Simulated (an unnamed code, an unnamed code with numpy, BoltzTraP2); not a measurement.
## HBr: deformation potentials from strained cells

What does a small strain do to the gap and valleys of HBr? The cell was relaxed beforehand at this level; its volume lies 19.9 % under that of the starting entry.

Calculated with the unnamed code; DFT LDA, scalar-relativistic, plane waves, PAW.

This is a report of a sequence of runs, with most program output left out.

**1. The starting structure**

It takes space group Cmc2_1 (No. 36, orthorhombic). Conventional cell: a = 5.967 Å, b = 4.984 Å, c = 5.036 Å, α = 90.00°, β = 90.00°, γ = 90.00°. Nearest to H lie 1 Br at 1.52 Å. Nearest to Br lie 1 H at 1.52 Å. Farther neighbours and most contacts between anions are not listed.

**2. Tighter thresholds**

The runs that follow take small differences, which need a base closer to rest than an ordinary relaxation gives.

The input, input.yaml:

```yaml
crystal:
  lattice:
    - [2.9833871383, -2.4919280247, 0.0]
    - [2.9833871383, 2.4919280247, 0.0]
    - [0.0, 0.0, 5.0364781894]
  atoms:
    - { symbol: H, position: [0.0331880523, 0.9668119477, 0.8034208453] }
    - { symbol: H, position: [0.9668119477, 0.0331880523, 0.3034208453] }
    - { symbol: Br, position: [0.2489120594, 0.7510879406, 0.0175791547] }
    - { symbol: Br, position: [0.7510879406, 0.2489120594, 0.5175791547] }
kpoints:
  mp_grid: { grid: [6, 6, 6] }
hamiltonian:
  xc: lda
scf:
  occupations: { method: fixed }
output:
  forces: true
  stress: true
  eigenvalues: true
relax:
  adjacent_minimum: "off"
  f_tol: 0.001
  max_steps: 60
  cell: { stress_tol: 0.01 }
```

The run is started by

```console
dft run input.yaml --threads 2 --pin off --max-ram 5120MiB --backend cpu --events-out ev --progress --plain --runs-dir out
```

Elapsed: 8.7 s, on 2 threads of Intel Xeon 6975P-C (Granite Rapids), shared host; peak memory 0.42 GiB.

Little changed from the start: no atom moved by 0.005 Å and no cell edge by 0.1 %.

Numbers from this step:

```
free energy                         : -5419.8648 eV
pressure                            : -0.001341 GPa
energy per atom                     : -1354.9662 eV
volume per atom                     : 18.72 Å³
VBM k                               : 0, 0, 0
CBM k                               : -0.5, -0.5, 0
gap on the ground-state mesh        : 4.315 eV
direct gap on the ground-state mesh : 4.400 eV
```

**3. Curvature at the band edges**

Central differences along 13 directions give the curvature at each extremum. Two step lengths are used, which the caption names.

The input, input.yaml:

```yaml
crystal:
  lattice:
    - [2.9821900549, -2.4905302199, 0.0]
    - [2.9821900549, 2.4905302199, 0.0]
    - [0.0, 0.0, 5.0398964628]
  atoms:
    - { symbol: H, position: [0.033135531, 0.966864469, 0.8033649875] }
    - { symbol: H, position: [0.966864469, 0.033135531, 0.3033649875] }
    - { symbol: Br, position: [0.2488898217, 0.7511101783, 0.0176350125] }
    - { symbol: Br, position: [0.7511101783, 0.2488898217, 0.5176350125] }
kpoints:
  mp_grid: { grid: [6, 6, 6] }
hamiltonian:
  xc: lda
scf:
  occupations: { method: gaussian, width: 0.01 }
  n_extra_bands: 10
output:
  eigenvalues: true
  eigenstates:
    kpoints:
      - [-0.5, -0.5, 0.0]
      - [-0.496202958, -0.496202958, 0.0]
      - [-0.503171042, -0.496828958, 0.0]
      - [-0.5, -0.5, 0.006416995]
      - [-0.499557351, -0.495072821, 0.0]
      - [-0.495072821, -0.499557351, 0.0]
      - [-0.497315086, -0.497315086, 0.004537501]
      - [-0.497315086, -0.497315086, -0.004537501]
      [... 204 more points cut here ...]
checkpoint:
  read: start.run
  write: ck
  compress: false
  write_wavefunctions: false
  write_every: 100000
```

Elapsed: 8.4 s, on 2 threads; peak memory 0.43 GiB.

This step gave:

```yaml
gap: 4.315 eV
least_direct_gap_at_the_extrema: 4.400 eV
```

Principal masses from central differences at 0.008 and 0.03 1/Å; none where several bands meet, where no mass tensor could be fitted or where the gap at the point is too small for a parabola. Band extrema:

```csv
band,point,k1,k2,k3,valleys in the zone,degeneracy,E - E_VBM (eV),direct gap there (eV),m1 (m_e),m2 (m_e),m3 (m_e),DOS mass of one valley (m_e),conductivity mass (m_e),non-parabolicity (1/eV)
conduction,Y,-0.5,-0.5,0,1,1,4.315,5.063,0.361,0.521,3.8,0.893,0.605,-
conduction,Γ,0,0,0,1,1,4.4,4.4,0.267,0.287,0.426,0.32,0.313,-
valence,Γ,0,0,0,1,1,0,4.4,0.363,3.62,3.68,1.69,0.907,-
valence,R,0,-0.5,-0.5,2,2,-0.394,5.462,-,-,-,-,-,-
```

The refined gap is 4.315 eV, within a few meV of the value on the ground-state mesh.

**4. Strained cell: uniform, +0.5 %**

Uniform scaling of the cell gives the volume potentials and the stiffness against it.

The cell differs from the one that the last finished run ended in (a 3.885 → 3.905 Å, b 3.885 → 3.905 Å, c 5.040 → 5.065 Å).

The input, input.yaml:

```yaml
crystal:
  lattice:
    - [2.9971010051, -2.502982871, 0.0]
    - [2.9971010051, 2.502982871, 0.0]
    - [0.0, 0.0, 5.0650959451]
  atoms:
    - { symbol: H, position: [0.033135531, 0.966864469, 0.8033649875] }
    - { symbol: H, position: [0.966864469, 0.033135531, 0.3033649875] }
    - { symbol: Br, position: [0.2488898217, 0.7511101783, 0.0176350125] }
    - { symbol: Br, position: [0.7511101783, 0.2488898217, 0.5176350125] }
kpoints:
  mp_grid: { grid: [6, 6, 4] }
hamiltonian:
  xc: lda
scf:
  occupations: { method: gaussian, width: 0.01 }
  n_extra_bands: 7
output:
  forces: true
  stress: true
  eigenvalues: true
  eigenstates: { kpoints: [[0.5, 0.5, 0.0], [0.0, 0.0, 0.0], [0.0, 0.0, 0.0]] }
  write_potential: true
  volumetric_format: npy
relax:
  adjacent_minimum: "off"
  f_tol: 0.002
  max_steps: 30
```

Elapsed: 7.8 s, on 2 threads; peak memory 0.42 GiB.

Relaxation path:

```csv
step,energy less that of the first step (eV),largest force component (eV/Å)
1,0.0000,0.1230
2,-0.0009,0.0412
3,-0.0012,0.0148
4,-0.0013,0.0015
5,-0.0013,0.0010
```

The run keeps the 4 symmetry operations that it works with, so distortions that break them were not tested.

Final coordinates:

```xyz
4
Lattice="2.9971 -2.5030 0.0000 2.9971 2.5030 0.0000 0.0000 0.0000 5.0651" Properties=species:S:1:pos:R:3 pbc="T T T"
H     2.9971    2.3356    4.0714
H     2.9971   -2.3356    1.5389
Br    2.9971    1.2643    0.0870
Br    2.9971   -1.2643    2.6196
```

A gap read on the k-mesh alone can miss the band edges.

From the run's Fermi level; bands 1 to 8 are filled. Levels at the listed points:

```csv
k1,k2,k3,band 6 (eV),band 7 (eV),band 8 (eV),band 9 (eV),band 10 (eV),band 11 (eV)
0.5,0.5,0,-3.276,-3.175,-2.917,2.195,2.461,3.713
0,0,0,-2.707,-2.651,-2.195,2.199,2.954,3.696
0,0,0,-2.707,-2.651,-2.195,2.199,2.954,3.696
```

The pressure is -0.17 GPa.

**5. Strained cell: uniform, -0.5 %**

The opposite sign, so that central differences cancel the even orders.

The cell differs from the one that the last finished run ended in (a 3.905 → 3.866 Å, b 3.905 → 3.866 Å, c 5.065 → 5.015 Å).

input.yaml: that of step 4 with these lines changed.

```diff
@@ -2,5 +2,5 @@
   lattice:
-    - [2.9971010051, -2.502982871, 0.0]
-    - [2.9971010051, 2.502982871, 0.0]
-    - [0.0, 0.0, 5.0650959451]
+    - [2.9672791046, -2.4780775688, 0.0]
+    - [2.9672791046, 2.4780775688, 0.0]
+    - [0.0, 0.0, 5.0146969805]
   atoms:
```

Elapsed: 7.5 s, on 2 threads; peak memory 0.41 GiB; 14 s of CPU time.

Relaxation path:

```csv
step,energy less that of the first step (eV),largest force component (eV/Å)
1,0.0000,0.1278
2,-0.0010,0.0353
3,-0.0012,0.0162
4,-0.0013,0.0046
5,-0.0014,0.0001
```

Forces are held to the 4 operations that the run works with; a distortion that breaks them can't arise in this run.

The relaxed structure:

```xyz
4
Lattice="2.9673 -2.4781 0.0000 2.9673 2.4781 0.0000 0.0000 0.0000 5.0147" Properties=species:S:1:pos:R:3 pbc="T T T"
H     2.9673    2.3165    4.0264
H     2.9673   -2.3165    1.5191
Br    2.9673    1.2377    0.0907
Br    2.9673   -1.2377    2.5980
```

From the run's Fermi level; bands 1 to 8 are filled. Levels at the listed points:

```csv
k1,k2,k3,band 6 (eV),band 7 (eV),band 8 (eV),band 9 (eV),band 10 (eV),band 11 (eV)
0.5,0.5,0,-3.235,-3.14,-2.894,2.12,2.465,3.671
0,0,0,-2.633,-2.576,-2.12,2.288,2.922,3.66
0,0,0,-2.633,-2.576,-2.12,2.288,2.922,3.66
```

The pressure is 0.18 GPa.

**6. Strained cell: along x, +0.5 %**

A stretch along x gives the potentials and stresses for that axis.

The cell differs from the one that the last finished run ended in (a 3.866 → 3.897 Å, b 3.866 → 3.897 Å, c 5.015 → 5.040 Å, γ 79.7 → 79.5°).

input.yaml: that of step 5 with these lines changed.

```diff
@@ -2,5 +2,5 @@
   lattice:
-    - [2.9672791046, -2.4780775688, 0.0]
-    - [2.9672791046, 2.4780775688, 0.0]
-    - [0.0, 0.0, 5.0146969805]
+    - [2.9971010051, -2.4905302199, 0.0]
+    - [2.9971010051, 2.4905302199, 0.0]
+    - [0.0, 0.0, 5.0398964628]
   atoms:
```

It took 3.4 s on 2 threads; peak memory 0.41 GiB.

Hardly anything moved in the relaxation; the energy changed by under 0.2 meV an atom.

From the run's Fermi level; bands 1 to 8 are filled. Levels at the listed points:

```csv
k1,k2,k3,band 6 (eV),band 7 (eV),band 8 (eV),band 9 (eV),band 10 (eV),band 11 (eV)
0.5,0.5,0,-3.242,-3.144,-2.897,2.173,2.477,3.7
0,0,0,-2.671,-2.617,-2.173,2.239,2.934,3.687
0,0,0,-2.671,-2.617,-2.173,2.239,2.934,3.687
```

**7. Strained cell: along x, -0.5 %**

The same strain reversed: the difference of the two runs gives the linear term.

The cell differs from the one that the last finished run ended in (a 3.897 → 3.874 Å, b 3.897 → 3.874 Å, γ 79.5 → 80.0°).

input.yaml: that of step 6 with these lines changed.

```diff
@@ -2,4 +2,4 @@
   lattice:
-    - [2.9971010051, -2.4905302199, 0.0]
-    - [2.9971010051, 2.4905302199, 0.0]
+    - [2.9672791046, -2.4905302199, 0.0]
+    - [2.9672791046, 2.4905302199, 0.0]
     - [0.0, 0.0, 5.0398964628]
```

Run time: 2 s. Hardware: 2 threads; peak memory 0.41 GiB; 3.8 s of CPU time.

No atom moved by 0.005 Å in the relaxation.

From the run's Fermi level; bands 1 to 8 are filled. Levels at the listed points:

```csv
k1,k2,k3,band 6 (eV),band 7 (eV),band 8 (eV),band 9 (eV),band 10 (eV),band 11 (eV)
0.5,0.5,0,-3.271,-3.17,-2.914,2.142,2.45,3.683
0,0,0,-2.669,-2.611,-2.142,2.246,2.943,3.671
0,0,0,-2.669,-2.611,-2.142,2.246,2.943,3.671
```

**8. Strained cell: along y, +0.5 %**

A stretch along y gives the potentials and stresses for that axis.

The cell differs from the one that the last finished run ended in (a 3.874 → 3.893 Å, b 3.874 → 3.893 Å).

input.yaml: that of step 7 with these lines changed.

```diff
@@ -2,4 +2,4 @@
   lattice:
-    - [2.9672791046, -2.4905302199, 0.0]
-    - [2.9672791046, 2.4905302199, 0.0]
+    - [2.9821900549, -2.502982871, 0.0]
+    - [2.9821900549, 2.502982871, 0.0]
     - [0.0, 0.0, 5.0398964628]
```

Elapsed: 7 s, on 2 threads; peak memory 0.41 GiB; 13 s of CPU time.

From the run's Fermi level; bands 1 to 8 are filled. Levels at the listed points:

```csv
k1,k2,k3,band 6 (eV),band 7 (eV),band 8 (eV),band 9 (eV),band 10 (eV),band 11 (eV)
0.5,0.5,0,-3.276,-3.168,-2.902,2.169,2.46,3.701
0,0,0,-2.688,-2.631,-2.169,2.226,2.944,3.681
0,0,0,-2.688,-2.631,-2.169,2.226,2.944,3.681
```

**9. Strained cell: along y, -0.5 %**

The cell differs from the one that the last finished run ended in (a 3.893 → 3.877 Å, b 3.893 → 3.877 Å, γ 80.0 → 79.5°).

input.yaml: that of step 8 with these lines changed.

```diff
@@ -2,4 +2,4 @@
   lattice:
-    - [2.9821900549, -2.502982871, 0.0]
-    - [2.9821900549, 2.502982871, 0.0]
+    - [2.9821900549, -2.4780775688, 0.0]
+    - [2.9821900549, 2.4780775688, 0.0]
     - [0.0, 0.0, 5.0398964628]
```

It took 7.3 s on 2 threads; peak memory 0.41 GiB.

From the run's Fermi level; bands 1 to 8 are filled. Levels at the listed points:

```csv
k1,k2,k3,band 6 (eV),band 7 (eV),band 8 (eV),band 9 (eV),band 10 (eV),band 11 (eV)
0.5,0.5,0,-3.235,-3.146,-2.91,2.147,2.466,3.683
0,0,0,-2.653,-2.597,-2.147,2.259,2.933,3.676
0,0,0,-2.653,-2.597,-2.147,2.259,2.933,3.676
```

**10. Strained cell: along z, +0.5 %**

A stretch along z gives the potentials and stresses for that axis.

The cell differs from the one that the last finished run ended in (a 3.877 → 3.885 Å, b 3.877 → 3.885 Å, c 5.040 → 5.065 Å, γ 79.5 → 79.7°).

input.yaml: that of step 9 with these lines changed.

```diff
@@ -2,5 +2,5 @@
   lattice:
-    - [2.9821900549, -2.4780775688, 0.0]
-    - [2.9821900549, 2.4780775688, 0.0]
-    - [0.0, 0.0, 5.0398964628]
+    - [2.9821900549, -2.4905302199, 0.0]
+    - [2.9821900549, 2.4905302199, 0.0]
+    - [0.0, 0.0, 5.0650959451]
   atoms:
```

Wall time 6.4 s (2 threads); peak memory 0.42 GiB; 12 s of CPU time.

From the run's Fermi level; bands 1 to 8 are filled. Levels at the listed points:

```csv
k1,k2,k3,band 6 (eV),band 7 (eV),band 8 (eV),band 9 (eV),band 10 (eV),band 11 (eV)
0.5,0.5,0,-3.271,-3.178,-2.93,2.17,2.45,3.695
0,0,0,-2.69,-2.633,-2.17,2.218,2.955,3.685
0,0,0,-2.69,-2.633,-2.17,2.218,2.955,3.685
```

**11. Strained cell: along z, -0.5 %**

The cell differs from the one that the last finished run ended in (c 5.065 → 5.015 Å).

input.yaml: that of step 10 with these lines changed.

```diff
@@ -4,3 +4,3 @@
     - [2.9821900549, 2.4905302199, 0.0]
-    - [0.0, 0.0, 5.0650959451]
+    - [0.0, 0.0, 5.0146969805]
   atoms:
```

Run time: 8 s. Hardware: 2 threads; peak memory 0.41 GiB.

From the run's Fermi level; bands 1 to 8 are filled. Levels at the listed points:

```csv
k1,k2,k3,band 6 (eV),band 7 (eV),band 8 (eV),band 9 (eV),band 10 (eV),band 11 (eV)
0.5,0.5,0,-3.24,-3.137,-2.881,2.146,2.476,3.689
0,0,0,-2.652,-2.595,-2.146,2.267,2.924,3.672
0,0,0,-2.652,-2.595,-2.146,2.267,2.924,3.672
```

**12. Deformation potentials**

Levels of different cells share no zero. Differences between bands need none; single edges are taken against the potential at the nuclei.

This step: DFT LDA, scalar-relativistic, plane waves, PAW (unnamed code with numpy post-processing).

Numbers from this step:

- conduction volume potential: 3.156 eV, from the electrostatic potential at the nuclei
- valence volume potential: -1.853 eV, from the electrostatic potential at the nuclei
- longitudinal constants: 14.2, 16.6, 25.2 GPa, along x, y and z of the run's Cartesian frame, ions relaxed
- modulus for uniform scaling (Voigt): 11.7 GPa
- bulk modulus: 10.3 GPa
- volume deformation potential of the gap: 5.009 eV, dE_gap/dlnV
- pressure coefficient of the gap: -529.8 meV/GPa

Central differences at +-0.005; hydro per unit volume strain; mean over a degenerate set; potential at the nuclei: smooth potential under a Gaussian of 0.2 Å, mean over atoms; neither reference gives absolute potentials. Deformation, by row:

```csv
strain,band,point,kx (Å⁻¹),ky (Å⁻¹),kz (Å⁻¹),"dE/d(strain), from the electrostatic potential at the nuclei (eV)",the same from the deepest semicore band (eV),lowest branch less the mean (eV),highest branch less the mean (eV)
hydro,conduction,Y,-1.053,0,0,3.156,-,-,-
hydro,conduction,Γ,0,0,0,-2.335,-,-,-
hydro,valence,Γ,0,0,0,-1.853,-,-,-
xx,conduction,Y,-1.053,0,0,2.224,-,-,-
xx,conduction,Γ,0,0,0,-1.648,-,-,-
xx,valence,Γ,0,0,0,-4.07,-,-,-
yy,conduction,Y,-1.053,0,0,3.498,-,-,-
yy,conduction,Γ,0,0,0,-2.001,-,-,-
yy,valence,Γ,0,0,0,-0.949,-,-,-
zz,conduction,Y,-1.053,0,0,4.175,-,-,-
zz,conduction,Γ,0,0,0,-3.17,-,-,-
zz,valence,Γ,0,0,0,-0.592,-,-,-
```

One per cent more volume, by uniform scaling, moves the gap of 4.32 eV by +50 meV.

**13. Results**

```json
{
  "conduction volume potential": "3.156 eV, from the electrostatic potential at the nuclei",
  "valence volume potential": "-1.853 eV, from the electrostatic potential at the nuclei",
  "longitudinal constants": "14.2, 16.6, 25.2 GPa, along x, y and z of the run's Cartesian frame, ions relaxed",
  "modulus for uniform scaling (Voigt)": "11.7 GPa",
  "bulk modulus": "10.3 GPa",
  "volume deformation potential of the gap": "5.009 eV, dE_gap/dlnV",
  "pressure coefficient of the gap": "-529.8 meV/GPa"
}
```

**Reading.** The gap changes by 5.01 eV per unit of uniform volume strain, and by -530 meV per GPa of hydrostatic pressure. Uniform shrinking of the cell narrows the gap. Pressure strains the axes unevenly, so the pressure coefficient follows from the strain along each axis and is not the volume potential over the bulk modulus. Differences between bands need no reference. Shifts of a single edge depend on the reference, and the one used here is not absolute. The order of the valleys is fragile: by their volume potentials in LDA the Γ valley drops below the Y valley at a volume change of about +1.5 %, while the starting entry lies at +24.8 %, beyond that point. Spin–orbit coupling is left out, which can shift and split bands of the heavier elements. Below cubic symmetry pressure strains the axes unequally, so the pressure coefficient is built from the potentials along the axes and differs from −a/B.

[Launcher and loader lines and one remark on files are left out of these logs.]

[Logs are printed without paths, hosts, clocks, repeated set-up lines and the standing remarks that a program may print on its own settings, such as how far it seeks lower states.]

[Hosts, paths, dates, database ids (printed as entryN), source tags and the programs' standing remarks are cut or masked in the printed files.]
